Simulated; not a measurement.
# Cost against accuracy in the optics of KHgClF2 (model structure)

Aim: to see which settings the spectrum of KHgClF2 (model structure) depends on, and what each costs. The cell was made here by substitution or stacking, whether or not such a phase is known. It was built so: 1 of the 3 F atoms of the cell replaced by Cl in the Cmmm structure of KHgF3.

Main program and level: unnamed code; DFT, PBE, plane-wave PAW, default files, scalar-relativistic, independent-particle optical response without local fields.

## Step 1: Starting point

The structure is monoclinic, space group P2/m (No. 10). The conventional cell has a = 4.766 Å, b = 4.758 Å, c = 4.766 Å, α = 90.00°, β = 90.73°, γ = 90.00°. Nearest to Hg lie 4 F at 2.38 Å and 2 Cl at 2.38 Å. Nearest to K lie 8 F at 3.35 to 3.39 Å and 4 Cl at 3.37 Å. Nearest to Cl lie 2 Hg at 2.38 Å and 4 K at 3.37 Å. F has 2 Hg at 2.38 Å and 4 K at 3.37 Å nearest. F has 2 Hg at 2.38 Å and 4 K at 3.35 to 3.39 Å nearest. 1 of the 3 F atoms of the cell replaced by Cl in the Cmmm structure of KHgF3. Farther neighbours and most contacts between anions are not listed.

## Step 2: Relaxation

The structure was built or cut out here, so it is relaxed before any spectrum is computed.

This step: DFT, PBE, plane-wave PAW, default files, scalar-relativistic, relaxation.

The input, input.yaml:

```yaml
crystal:
  lattice:
    - [3.34812253, -3.39132411, 0.0]
    - [3.34812253, 3.39132411, 0.0]
    - [0.0, 0.0, 4.75757411]
  atoms:
    - { symbol: Hg, position: [0.5, 0.5, 0.0] }
    - { symbol: K, position: [0.0, 0.0, 0.5] }
    - { symbol: Cl, position: [0.0, 0.5, 0.0] }
    - { symbol: F, position: [0.5, 0.0, 0.0] }
    - { symbol: F, position: [0.5, 0.5, 0.5] }
kpoints:
  mp_grid: { grid: [5, 5, 5] }
scf:
  occupations: { method: fermi_dirac, width: 0.05 }
hamiltonian:
  xc: pbe
  pseudopotentials: { kind: paw }
output:
  forces: true
  stress: true
relax:
  f_tol: 0.02
  max_steps: 50
  cell: {}
```

On the command line:

```
> dft run input.yaml --threads 2 --pin off --max-ram 5120MiB --backend cpu --events-out ev --progress --plain --runs-dir out
```

Numbers of over 12 decimals in the logs are rounded to 6 here.

Output:

```text
Engine: dft, x86_64-unknown-linux-gnu
Pseudopotentials: kind: paw
Pseudopotential: Hg, paw, valence charge 20, recommended cutoff 420 eV (normal), Hg.paw
Pseudopotential: K, paw, valence charge 9, recommended cutoff 420 eV (normal), K.paw
Pseudopotential: Cl, paw, valence charge 7, recommended cutoff 420 eV (normal), Cl.paw
[...]
cell:  # Å, volume = 113.2684 Å³
    - [3.761780, -3.759170, 0]
    - [3.261444, 3.265208, 0]
    - [0, 0, 4.615042]
  atoms:
    - { symbol: Hg, position: [0.5, 0.500000, 0] }
    - { symbol: K, position: [0, 0, 0.5] }
    - { symbol: Cl, position: [0, 0.5, 0] }
    - { symbol: F, position: [0.5, 5.551115123125783e-17, 0] }
    - { symbol: F, position: [0.5, 0.500000, 0.5] }
[key lines of the parts left out:]
SCF converged after 6 iterations
Free energy (F): -18050.132368 eV
Fermi energy:    3.731143 eV
P = ⅓ Tr σ = 0.0027 GPa (0.027 kbar)
```

Run time: 64 s. Hardware: 2 threads of AMD EPYC 7571, shared host; peak memory 0.52 GiB.

The steps of the relaxation:

```csv
step,energy less that of the first step (eV),largest force component (eV/Å),pressure (GPa),volume (Å³)
1,0.0000,0.0000,2.77,108.04
2,-0.1578,0.0000,0.43,111.90
3,-0.2255,0.0000,0.18,111.70
4,-0.2327,0.0000,0.11,111.71
5,-0.2324,0.0000,-0.03,112.01
6*,-0.2632,0.0000,0.37,112.01
7,-0.2675,0.0000,0.12,112.80
8,-0.2673,0.0000,0.00,113.20
9*,-0.2699,0.0000,0.01,113.20
10,-0.2698,0.0000,0.00,113.27
11*,-0.2699,0.0000,0.00,113.27
```

Relaxation steps marked * repeat the geometry before them on a plane-wave basis chosen anew for their cell, so energy and pressure can jump there.

The run keeps the 4 symmetry operations that it works with, so distortions that break them were not tested.

```csv
cell as run,before,after,change
a (Å),4.766,5.318,+11.6 %
b (Å),4.766,4.615,-3.2 %
c (Å),4.758,4.615,-3.0 %
γ (°),90.73,90.01,-0.8 %
volume (Å³/atom),21.61,22.65,+4.8 %
```

The relaxed structure:

```cif
data_structure
_symmetry_space_group_name_H-M 'P 1'
_symmetry_Int_Tables_number 1
_cell_length_a 5.3181
_cell_length_b 4.6150
_cell_length_c 4.6150
_cell_angle_alpha 90.000
_cell_angle_beta 90.000
_cell_angle_gamma 90.013
_cell_volume 113.27
loop_
_atom_site_label
_atom_site_type_symbol
_atom_site_fract_x
_atom_site_fract_y
_atom_site_fract_z
_atom_site_occupancy
Hg1 Hg 0.50000 0.50000 0.00000 1
K2 K 0.00000 0.00000 0.50000 1
Cl3 Cl 0.00000 0.50000 0.00000 1
F4 F 0.50000 0.00000 0.00000 1
F5 F 0.50000 0.50000 0.50000 1
```

The relaxation ends with a pressure of 0.00 GPa.

## Step 3: Spectrum

The spectrum is a sum over vertical transitions between filled and empty bands at the fixed density, so many empty bands are needed.

This step: DFT, PBE, plane-wave PAW, default files, scalar-relativistic, independent-particle optical response without local fields.

The input, input.yaml:

```yaml
crystal:
  lattice:
    - [3.761779635, -3.7591696959, 0.0]
    - [3.2614441499, 3.2652079111, 0.0]
    - [0.0, 0.0, 4.6150419863]
  atoms:
    - { symbol: Hg, position: [0.5, 0.5, 0.0] }
    - { symbol: K, position: [0.0, 0.0, 0.5] }
    - { symbol: Cl, position: [0.0, 0.5, 0.0] }
    - { symbol: F, position: [0.5, 0.0, 0.0] }
    - { symbol: F, position: [0.5, 0.5, 0.5] }
kpoints:
  mp_grid: { grid: [4, 5, 5] }
scf:
  occupations: { method: fixed }
hamiltonian:
  xc: pbe
  pseudopotentials: { kind: paw }
output:
  optics:
    e_range: [0, 30]
    de: 0.05
    sigma: 0.2
    nscf_kmesh: { grid: [6, 6, 6] }
    bands: auto
```

Output:

```text
[...]
Crystal: 5 atoms, lattice volume = 113.268 Å³
Basis set: ecut = 420 eV, 2209 PW (Γ)
Bands: 30, of which v1, the nominal top of the filled ones, is band 25 counted from 1 (24 counted from 0)
[...]
k-points: 33 of 100
[...]
SCF 1 converged in 11 iterations: F = -18050.132524 eV  dr2 = 3.00e-12
[...]
SCF converged after 11 iterations
Free energy (F): -18050.132524 eV
[...]
Fermi energy:    3.483177 eV
[...]
(head of the table of spectra)
# eps_inf(xx yy zz) = 3.700122 3.699831 3.331501
# eps_inf_bands = all
# eps_inf_summed_bands(xx yy zz) = 3.673078 3.672787 3.304710
# eps_inf_completed(xx yy zz) = 3.700122 3.699831 3.331501
# k_sum = mesh_cells
# eps2_relative_error = 0.0012
# eps_inf_relative_error = 0.0039
# f_sum_n_eff(xx yy zz) = 35.153853 35.153696 35.200513 of n_electrons = 50.000000
# f_sum_n_eff_momentum_only(xx yy zz) = 29.611870 29.611973 29.631505
# n_bands = 115
# n_bands_set_by = photon_energy
# valid_up_to_ev = 45.404361
# evaluated_top_ev = 161.250000
# all_electron_strengths = true
# band_completion = completed
# lanczos_steps = 5
# wanted_up_to_ev = 32.072382
# change_inside_cells = 0.0003 (estimated)
```

It took 6.1 min on 2 threads; peak memory 2.3 GiB.

Numbers from this step:

| Property | Result |
| --- | --- |
| electronic dielectric constant ε∞, mean over x, y and z (by symmetry where fewer were run) | 3.577 |
| absorption onset, first axis (α over 10⁴ cm⁻¹, or the direct gap if that lies higher) | 2.104 eV |
| main peak of Im epsilon, first axis | 4.092 eV |
| centre of weight of the strongest loss peak in the window | 23.73 eV |
| photocurrent from vertical transitions in a film 500 nm thick on a perfect mirror (two passes), AM1.5G, no front reflection, all carriers collected | 11.85 mA/cm² |
| least direct gap on the mesh | 2.091 eV |
| bands summed | 115 |
| spectra valid up to | 45.40 eV |
| program's estimate of the k-sum error in Im epsilon | 0.12 % |
| electrons in the f-sum | 35.15 |

The Im ε has structure finer than the step of the table below, so its rows give means over 1 eV, whole bins alone (the curve runs from 0 to 30 eV). Peaks (eV: height): E ∥ x or y 4.1: 4.94, 8.8: 2.76, 20.9: 2.06; E ∥ z 4.0: 3.53, 8.7: 2.31, 9.8: 2.23, 20.9: 1.79.

The Im ε by photon energy; means over each step:

```csv
photon energy (eV),E ∥ x or y,E ∥ z
1,0,0
2,0.230,0.109
3,1.53,1.12
4,4.02,2.95
5,2.01,1.45
6,0.857,0.818
7,0.835,0.770
8,1.64,1.32
9,2.38,1.97
10,2.01,2.16
11,1.81,2.09
12,1.62,1.82
13,1.37,1.42
14,1.07,1.12
15,1.20,1.29
16,0.871,0.792
17,0.550,0.529
18,0.801,0.971
19,0.916,1.10
20,1.26,1.32
21,1.81,1.63
22,1.15,1.18
23,0.875,0.874
24,0.565,0.639
25,0.493,0.517
26,0.474,0.509
27,0.469,0.442
28,0.494,0.535
29,0.407,0.489
```

## Step 4: Coarser mesh, 2×2×2

A change of the response mesh tests the sum over the zone.

Edit input.yaml of step 3 so:

```diff
@@ -23,3 +23,3 @@
     sigma: 0.2
-    nscf_kmesh: { grid: [6, 6, 6] }
+    nscf_kmesh: { grid: [2, 2, 2] }
     bands: auto
```

Output:

```text
[...]
Crystal: 5 atoms, lattice volume = 113.268 Å³
Basis set: ecut = 420 eV, 2209 PW (Γ)
Bands: 30, of which v1, the nominal top of the filled ones, is band 25 counted from 1 (24 counted from 0)
[...]
k-points: 33 of 100
[...]
SCF 1 converged in 11 iterations: F = -18050.132524 eV  dr2 = 3.00e-12
[...]
SCF converged after 11 iterations
Free energy (F): -18050.132524 eV
[...]
Fermi energy:    3.483177 eV
[...]
(head of the table of spectra)
# eps_inf(xx yy zz) = 3.701770 3.701470 3.333793
# eps_inf_bands = all
# eps_inf_summed_bands(xx yy zz) = 3.674700 3.674413 3.306985
# eps_inf_completed(xx yy zz) = 3.701770 3.701470 3.333793
# k_sum = mesh_cells
# eps2_relative_error = 0.0033
# eps_inf_relative_error = 0.0043
# f_sum_n_eff(xx yy zz) = 35.007120 35.007095 35.064295 of n_electrons = 50.000000
# f_sum_n_eff_momentum_only(xx yy zz) = 29.504671 29.504774 29.526381
# n_bands = 113
# n_bands_set_by = photon_energy
# valid_up_to_ev = 43.452498
# evaluated_top_ev = 160.900000
# all_electron_strengths = true
# band_completion = completed
# lanczos_steps = 6
# wanted_up_to_ev = 32.072382
# change_inside_cells = 0.0030 (estimated)
```

Run time: 66 s. Hardware: 2 threads; peak memory 0.88 GiB.

Read-outs, printed or worked out from the files:

```
electronic dielectric constant ε∞, mean over x, y and z (by symmetry where fewer were run) : 3.579
absorption onset, first axis (α over 10⁴ cm⁻¹, or the direct gap if that lies higher)      : 2.102 eV
main peak of Im epsilon, first axis                                                        : 4.094 eV
bands summed                                                                               : 113
spectra valid up to                                                                        : 43.45 eV
program's estimate of the k-sum error in Im epsilon                                        : 0.33 %
electrons in the f-sum                                                                     : 35.01
```

The Im ε, E ∥ x or y has structure finer than the step of the table below, so its rows give means over 1 eV, whole bins alone (the curve runs from 0 to 30 eV). Peaks (eV: height): base run 4.1: 4.94, 8.8: 2.76, 20.9: 2.06; coarser mesh, 2×2×2 4.1: 4.95, 8.8: 2.74, 20.9: 2.06.

The runs together, line E ∥ x or y. The Im ε, E ∥ x or y by photon energy; means over each step:

```csv
photon energy (eV),base run,"coarser mesh, 2×2×2"
1,0,0
2,0.230,0.231
3,1.53,1.53
4,4.02,4.02
5,2.01,2.02
6,0.857,0.857
7,0.835,0.833
8,1.64,1.65
9,2.38,2.37
10,2.01,2.01
11,1.81,1.82
12,1.62,1.63
13,1.37,1.37
14,1.07,1.07
15,1.20,1.20
16,0.871,0.873
17,0.550,0.550
18,0.801,0.801
19,0.916,0.917
20,1.26,1.26
21,1.81,1.81
22,1.15,1.15
23,0.875,0.876
24,0.565,0.564
25,0.493,0.493
26,0.474,0.474
27,0.469,0.469
28,0.494,0.493
29,0.407,0.407
```

ε∞ stays at 3.58, the least direct gap stays at 2.09 eV, the onset stays at 2.10 eV and the main peak stays at 4.09 eV, in 18 % of the base run's time.

## Step 5: Bands for a narrow window

Against step 3, at the same geometry, the band count changes.

How many empty bands does the window need?

Edit input.yaml of step 4 so:

```diff
@@ -23,3 +23,3 @@
     sigma: 0.2
-    nscf_kmesh: { grid: [2, 2, 2] }
-    bands: auto
+    nscf_kmesh: { grid: [6, 6, 6] }
+    bands: { spectra_wanted_up_to: 8 }
```

Output:

```text
[...]
Crystal: 5 atoms, lattice volume = 113.268 Å³
Basis set: ecut = 420 eV, 2209 PW (Γ)
Bands: 30, of which v1, the nominal top of the filled ones, is band 25 counted from 1 (24 counted from 0)
[...]
k-points: 33 of 100
[...]
SCF 1 converged in 11 iterations: F = -18050.132524 eV  dr2 = 3.00e-12
[...]
SCF converged after 11 iterations
Free energy (F): -18050.132524 eV
[...]
Fermi energy:    3.483177 eV
[...]
(head of the table of spectra)
# eps_inf(xx yy zz) = 3.700312 3.700023 3.331956
# eps_inf_bands = all
# eps_inf_summed_bands(xx yy zz) = 3.438561 3.438236 3.057861
# eps_inf_completed(xx yy zz) = 3.700312 3.700023 3.331956
# k_sum = mesh_cells
# eps2_relative_error = 0.0015
# eps_inf_relative_error = 0.0045
# f_sum_n_eff(xx yy zz) = 17.031090 17.030332 16.747532 of n_electrons = 50.000000
# f_sum_n_eff_momentum_only(xx yy zz) = 17.419834 17.419349 17.202116
# n_bands = 42
# n_bands_set_by = photon_energy
# valid_up_to_ev = 14.623932
# loss_band_truncation_warned_of = loss_summed_bands_xx loss_summed_bands_yy loss_summed_bands_zz
# evaluated_top_ev = 129.950000
# all_electron_strengths = true
# band_completion = completed
# lanczos_steps = 10
# wanted_up_to_ev = 8.000000
# change_inside_cells = 0.0008 (estimated)
```

The job ended after 3.6 min (2 threads; peak memory 1.4 GiB; 6 min of CPU time).

Numbers from this step:

| Property | Result |
| --- | --- |
| electronic dielectric constant ε∞, mean over x, y and z (by symmetry where fewer were run) | 3.577 |
| absorption onset, first axis (α over 10⁴ cm⁻¹, or the direct gap if that lies higher) | 2.104 eV |
| main peak of Im epsilon, first axis | 4.092 eV |
| bands summed | 42 |
| spectra valid up to | 14.62 eV |
| program's estimate of the k-sum error in Im epsilon | 0.15 % |
| electrons in the f-sum | 17.03 |

The runs together, line E ∥ x or y. Im ε, E ∥ x or y against photon energy; read off at these points:

```csv
photon energy (eV),base run,bands for a narrow window
1.0,0,0
2.0,0.0816,0.0816
3.0,1.43,1.43
4.0,4.81,4.81
5.0,2.06,2.06
6.0,0.831,0.831
7.0,0.718,0.718
8.0,1.64,1.64
8.8,2.71,2.71
9.0,2.30,2.30
10.0,1.95,-
11.0,1.77,-
12.0,1.56,-
13.0,1.37,-
14.0,1.06,-
15.0,1.23,-
16.0,0.849,-
17.0,0.544,-
18.0,0.771,-
19.0,0.863,-
20.0,1.34,-
21.0,2.03,-
22.0,1.19,-
23.0,0.920,-
24.0,0.566,-
25.0,0.489,-
26.0,0.473,-
27.0,0.489,-
28.0,0.515,-
29.0,0.415,-
30.0,0.448,-
```

ε∞ stays at 3.58, the least direct gap stays at 2.09 eV, the onset stays at 2.10 eV and the main peak stays at 4.09 eV, in 59 % of the base run's time. ε∞ holds because the program estimates the missing bands; the summed bands alone give 3.31 against 3.55.

## Step 6: Strain, x +3.0 %, y +3.0 %

How does the response follow a deformation of the cell?

input.yaml, the sections that differ from step 5:

```yaml
crystal:
  lattice:
    - [3.874633024, -3.8719447868, 0.0]
    - [3.3592874744, 3.3631641485, 0.0]
    - [0.0, 0.0, 4.6150419863]
  atoms:
    - { symbol: Hg, position: [0.5, 0.5, 0.0] }
    - { symbol: K, position: [0.0, 0.0, 0.5] }
    - { symbol: Cl, position: [0.0, 0.5, 0.0] }
    - { symbol: F, position: [0.5, 0.0, 0.0] }
    - { symbol: F, position: [0.5, 0.5, 0.5] }
output:
  optics:
    e_range: [0, 30]
    de: 0.05
    sigma: 0.2
    nscf_kmesh: { grid: [6, 6, 6] }
    bands: auto
# kpoints, scf, hamiltonian: as in step 5
```

Output:

```text
[...]
Crystal: 5 atoms, lattice volume = 120.166 Å³
Basis set: ecut = 420 eV, 2343 PW (Γ)
Bands: 30, of which v1, the nominal top of the filled ones, is band 25 counted from 1 (24 counted from 0)
[...]
k-points: 33 of 100
[...]
SCF 1 converged in 11 iterations: F = -18050.080367 eV  dr2 = 1.65e-12
[...]
SCF converged after 11 iterations
Free energy (F): -18050.080367 eV
[...]
Fermi energy:    2.680787 eV
[...]
(head of the table of spectra)
# eps_inf(xx yy zz) = 3.698197 3.697920 3.358195
# eps_inf_bands = all
# eps_inf_summed_bands(xx yy zz) = 3.669974 3.669697 3.330720
# eps_inf_completed(xx yy zz) = 3.698197 3.697920 3.358195
# k_sum = mesh_cells
# eps2_relative_error = 0.0013
# eps_inf_relative_error = 0.0039
# f_sum_n_eff(xx yy zz) = 34.548484 34.548274 34.701316 of n_electrons = 50.000000
# f_sum_n_eff_momentum_only(xx yy zz) = 29.356582 29.356669 29.434979
# n_bands = 115
# n_bands_set_by = photon_energy
# valid_up_to_ev = 44.000008
# evaluated_top_ev = 159.650000
# all_electron_strengths = true
# band_completion = completed
# lanczos_steps = 5
# wanted_up_to_ev = 31.138536
# change_inside_cells = 0.0002 (estimated)
```

It took 6.6 min on 2 threads; peak memory 2.3 GiB; 11 min of CPU time.

Numbers from this step:

| Property | Result |
| --- | --- |
| electronic dielectric constant ε∞, mean over x, y and z (by symmetry where fewer were run) | 3.585 |
| absorption onset, first axis (α over 10⁴ cm⁻¹, or the direct gap if that lies higher) | 1.806 eV |
| main peak of Im epsilon, first axis | 3.891 eV |
| centre of weight of the strongest loss peak in the window | 23.45 eV |
| photocurrent from vertical transitions in a film 500 nm thick on a perfect mirror (two passes), AM1.5G, no front reflection, all carriers collected | 19.12 mA/cm² |
| least direct gap on the mesh | 1.755 eV |
| bands summed | 115 |
| spectra valid up to | 44.00 eV |
| program's estimate of the k-sum error in Im epsilon | 0.13 % |
| electrons in the f-sum | 34.55 |

The atoms keep their fractional positions in the strained cell; they aren't relaxed.

The Im ε, E ∥ x or y has structure finer than the step of the table below, so its rows give means over 1 eV, whole bins alone (the curve runs from 0 to 30 eV). Peaks (eV: height): base run 4.1: 4.94, 8.8: 2.76, 20.9: 2.06; strain, x +3.0 %, y +3.0 % 3.9: 4.62, 8.6: 2.40, 20.9: 2.01.

The runs together, line E ∥ x or y. Im ε, E ∥ x or y against photon energy; means over each step:

```csv
photon energy (eV),base run,"strain, x +3.0 %, y +3.0 %"
1,0,3.8e-4
2,0.230,0.540
3,1.53,1.98
4,4.02,3.74
5,2.01,1.55
6,0.857,0.497
7,0.835,0.970
8,1.64,1.75
9,2.38,2.14
10,2.01,1.85
11,1.81,1.78
12,1.62,1.49
13,1.37,1.09
14,1.07,1.05
15,1.20,1.21
16,0.871,0.709
17,0.550,0.532
18,0.801,0.776
19,0.916,0.824
20,1.26,1.19
21,1.81,1.75
22,1.15,1.11
23,0.875,0.794
24,0.565,0.498
25,0.493,0.501
26,0.474,0.456
27,0.469,0.474
28,0.494,0.432
29,0.407,0.402
```

ε∞ stays at 3.58, the least direct gap goes from 2.09 to 1.76 eV, the onset goes from 2.10 to 1.81 eV and the main peak goes from 4.09 to 3.89 eV, at about the same cost.

(Part 1 of 2 ends here.)

[Logs are printed without paths, hosts, clocks, repeated set-up lines and the standing remarks that a program may print on its own settings, such as how far it seeks lower states.]

[Hosts, paths, dates, database ids (printed as entryN), source tags and the programs' standing remarks are cut or masked in the printed files.]
